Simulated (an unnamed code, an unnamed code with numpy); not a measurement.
# Strain and the band edges of ZrO2 (Cubic zirconia), part 2 of 2

What does a small strain do to the gap and valleys of ZrO2 (Cubic zirconia)? The cell was relaxed beforehand at this level; its volume lies 0.3 % under that of the starting entry.

unnamed code; DFT PBEsol, scalar-relativistic, plane waves, PAW; PAW set soft_1.

So far. Step 6 (Strained cell: along z, +0.5 %): At this level the gap is 3.28 eV on the k-mesh of the self-consistent run, which can miss the band edges. Step 7 (Strained cell: along z, -0.5 %): The run ends at a pressure of 1.29 GPa.

The database entry behind the starting cell differs from later determinations by our own check (about 0.5 % short), so it need not match the best structure at ambient conditions.

### 9. Strained cell: shear along [111], -0.5 %

The cell differs from the one that the last finished run ended in (a 3.599 → 3.563 Å, b 3.599 → 3.563 Å, c 3.599 → 3.563 Å, α 59.3 → 60.7°, β 59.3 → 60.7°, γ 59.3 → 60.7°).

input.yaml reads:

```yaml
crystal:
  lattice:
    - [-0.0253209925, 2.5194387574, 2.5194387574]
    - [2.5194387574, -0.0253209925, 2.5194387574]
    - [2.5194387574, 2.5194387574, -0.0253209925]
  atoms:
    - { symbol: Zr, position: [0.0, 0.0, 0.0] }
    - { symbol: O, position: [0.25, 0.25, 0.25] }
    - { symbol: O, position: [0.75, 0.75, 0.75] }
kpoints:
  mp_grid: { grid: [6, 6, 6] }
hamiltonian:
  xc: pbesol
  pseudopotentials: { kind: paw, paw: { folder: soft_1 }, xc_functional: pbe }
scf:
  occupations: { method: gaussian, width: 0.01 }
  n_extra_bands: 7
output:
  forces: true
  stress: true
  eigenvalues: true
  eigenstates:
    kpoints:
      - [0.0, 0.0, 0.0]
      - [0.0, 0.5, 0.5]
      - [0.5, 0.0, 0.5]
      - [0.5, 0.5, 0.0]
      - [0.0, -0.247125765, 0.247133272]
      - [-0.247125765, 0.0, 0.247133272]
      - [-0.247125765, 0.247133272, 0.0]
      - [-0.247125765, -0.494259037, -0.247125765]
      - [-0.247125765, -0.247125765, -0.494259037]
      - [-0.494259037, -0.247125765, -0.247125765]
      - [0.0, 0.5, 0.5]
      - [0.5, 0.0, 0.5]
      - [0.5, 0.5, 0.0]
  write_potential: true
  volumetric_format: npy
basis:
  ecutwfc: 600.0
relax:
  adjacent_minimum: "off"
  f_tol: 0.002
  max_steps: 30
```

On the command line:

```sh
> dft run input.yaml --threads 8 --pin off --max-ram 16384MiB --backend cpu --events-out ev --progress --plain --runs-dir out
```

Wall time 1.3 s (8 threads of Arm Neoverse V1, shared host); peak memory 0.37 GiB; 7.1 s of CPU time.

From the run's Fermi level; bands 1 to 12 are filled. Levels at the listed points:

| k1 | k2 | k3 | band 10 (eV) | band 11 (eV) | band 12 (eV) | band 13 (eV) | band 14 (eV) | band 15 (eV) |
| --- | --- | --- | --- | --- | --- | --- | --- | --- |
| 0 | 0 | 0 | -2.235 | -2.202 | -2.202 | 1.666 | 1.666 | 4.813 |
| 0 | 0.5 | 0.5 | -3.263 | -3.167 | -1.666 | 2.098 | 3.113 | 4.287 |
| 0.5 | 0 | 0.5 | -3.263 | -3.167 | -1.666 | 2.098 | 3.113 | 4.287 |
| 0.5 | 0.5 | 0 | -3.263 | -3.167 | -1.666 | 2.098 | 3.113 | 4.287 |
| 0 | -0.2471 | 0.2471 | -4.304 | -3.759 | -2.25 | 2.085 | 3.074 | 5.116 |
| -0.2471 | 0 | 0.2471 | -4.304 | -3.759 | -2.25 | 2.085 | 3.074 | 5.116 |
| -0.2471 | 0.2471 | 0 | -4.304 | -3.759 | -2.25 | 2.085 | 3.074 | 5.116 |
| -0.2471 | -0.4943 | -0.2471 | -4.359 | -3.736 | -2.28 | 2.166 | 3.044 | 5.146 |
| -0.2471 | -0.2471 | -0.4943 | -4.359 | -3.736 | -2.28 | 2.166 | 3.044 | 5.146 |
| -0.4943 | -0.2471 | -0.2471 | -4.359 | -3.736 | -2.28 | 2.166 | 3.044 | 5.146 |
| 0 | 0.5 | 0.5 | -3.263 | -3.167 | -1.666 | 2.098 | 3.113 | 4.287 |
| 0.5 | 0 | 0.5 | -3.263 | -3.167 | -1.666 | 2.098 | 3.113 | 4.287 |
| 0.5 | 0.5 | 0 | -3.263 | -3.167 | -1.666 | 2.098 | 3.113 | 4.287 |

The relaxation ends 0.3 meV an atom lower, with a largest force component of 0.0012 eV/Å.

### 10. Deformation potentials

Levels of different cells share no zero. Differences between bands need none; single edges are taken against the potential at the nuclei and a deep semicore band.

This step: DFT PBEsol, scalar-relativistic, plane waves, PAW; PAW set soft_1 (unnamed code with numpy post-processing).

This step gave:

```yaml
bulk_modulus: 254.6 GPa
conduction_volume_potential: 2.307 eV, from the deepest semicore band
valence_volume_potential: 4.922 eV, from the deepest semicore band
c11: 550 GPa
c12: 106.7 GPa
c44: 66.7 GPa
u_of_the_x_valleys: -1.632 eV, Herring-Vogt Xi_u of that conduction valley
effective_acoustic_potentials: 2.31 eV, electrons, as the scattering model takes them: the volume part, with a shear part where a uniaxial potential or b and d were obtained; below cubic symmetry the r.m.s. over the strain directions that were run, each counted once
volume_deformation_potential_of_the_gap: -2.615 eV, dE_gap/dlnV
pressure_coefficient_of_the_gap: 10.3 meV/GPa
```

Central differences at +-0.005; hydro per unit volume strain; trig: xy = yz = xz; mean over a degenerate set; potential at the nuclei: smooth potential under a Gaussian of 0.2 Å, mean over atoms; neither reference gives absolute potentials. Deformation, by row:

| strain | band | point | kx (Å⁻¹) | ky (Å⁻¹) | kz (Å⁻¹) | dE/d(strain), from the electrostatic potential at the nuclei (eV) | the same from the deepest semicore band (eV) | lowest branch less the mean (eV) | highest branch less the mean (eV) |
| --- | --- | --- | --- | --- | --- | --- | --- | --- | --- |
| hydro | conduction | Γ | 0 | 0 | 0 | -0.232 | 2.307 | 0 | 0 |
| hydro | conduction | X | -1.241 | 0 | 0 | -1.102 | 1.437 | - | - |
| hydro | conduction | Γ-K 0.66 | 0 | 0.613 | -0.613 | -0.88 | 1.66 | - | - |
| hydro | valence | X | -1.241 | 0 | 0 | 2.382 | 4.922 | - | - |
| zz | conduction | Γ | 0 | 0 | 0 | -0.232 | 2.308 | -4.853 | 4.853 |
| zz | conduction | X | -1.241 | 0 | 0 | -0.558 | 1.982 | - | - |
| zz | conduction | X | 0 | 0 | -1.241 | -2.19 | 0.35 | - | - |
| zz | conduction | Γ-K 0.66 | 0 | 0.613 | -0.613 | -3.549 | -1.009 | - | - |
| zz | conduction | Γ-K 0.66 | 0.613 | -0.613 | 0 | 4.455 | 6.995 | - | - |
| zz | valence | X | -1.241 | 0 | 0 | 6.038 | 8.578 | - | - |
| zz | valence | X | 0 | 0 | -1.241 | -4.932 | -2.393 | - | - |
| trig | conduction | Γ | 0 | 0 | 0 | 0.002 | 0.001 | 0 | 0 |
| trig | conduction | X | -1.241 | 0 | 0 | -0.013 | -0.014 | - | - |
| trig | conduction | Γ-K 0.66 | 0 | 0.613 | -0.613 | 7.859 | 7.858 | - | - |
| trig | conduction | Γ-K 0.66 | -0.613 | 0 | -0.613 | -7.86 | -7.86 | - | - |
| trig | valence | X | -1.241 | 0 | 0 | -0.008 | -0.009 | - | - |

One per cent more volume, by uniform scaling, moves the gap of 3.33 eV by -26 meV.

### 11. Summary of results

```
bulk modulus                            : 254.6 GPa
conduction volume potential             : 2.307 eV, from the deepest semicore band
valence volume potential                : 4.922 eV, from the deepest semicore band
C11                                     : 550 GPa
C12                                     : 106.7 GPa
C44                                     : 66.7 GPa
Ξu of the X valleys                     : -1.632 eV, Herring-Vogt Xi_u of that conduction valley
effective acoustic potentials           : 2.31 eV, electrons, as the scattering model takes them: the volume part, with a shear part where a uniaxial potential or b and d were obtained; below cubic symmetry the r.m.s. over the strain directions that were run, each counted once
volume deformation potential of the gap : -2.615 eV, dE_gap/dlnV
pressure coefficient of the gap         : 10.3 meV/GPa
```

In words: The gap changes by -2.62 eV per unit of uniform volume strain, and by 10 meV per GPa of hydrostatic pressure. Uniform shrinking of the cell opens the gap. Strain of the matching symmetry splits the higher X valleys, which are nearly empty at low doping. Differences between bands need no reference. Shifts of a single edge depend on the reference, and neither one used here is absolute. Spin–orbit coupling is left out, which can shift and split bands of the heavier elements. The PAW files were made for PBE, whichever functional acts on the valence electrons.

[Launcher and loader lines and one remark on files are left out of these logs.]

[Logs are printed without paths, hosts, clocks, repeated set-up lines and the standing remarks that a program may print on its own settings, such as how far it seeks lower states.]

[Hosts, paths, dates, database ids (printed as entryN), source tags and the programs' standing remarks are cut or masked in the printed files.]
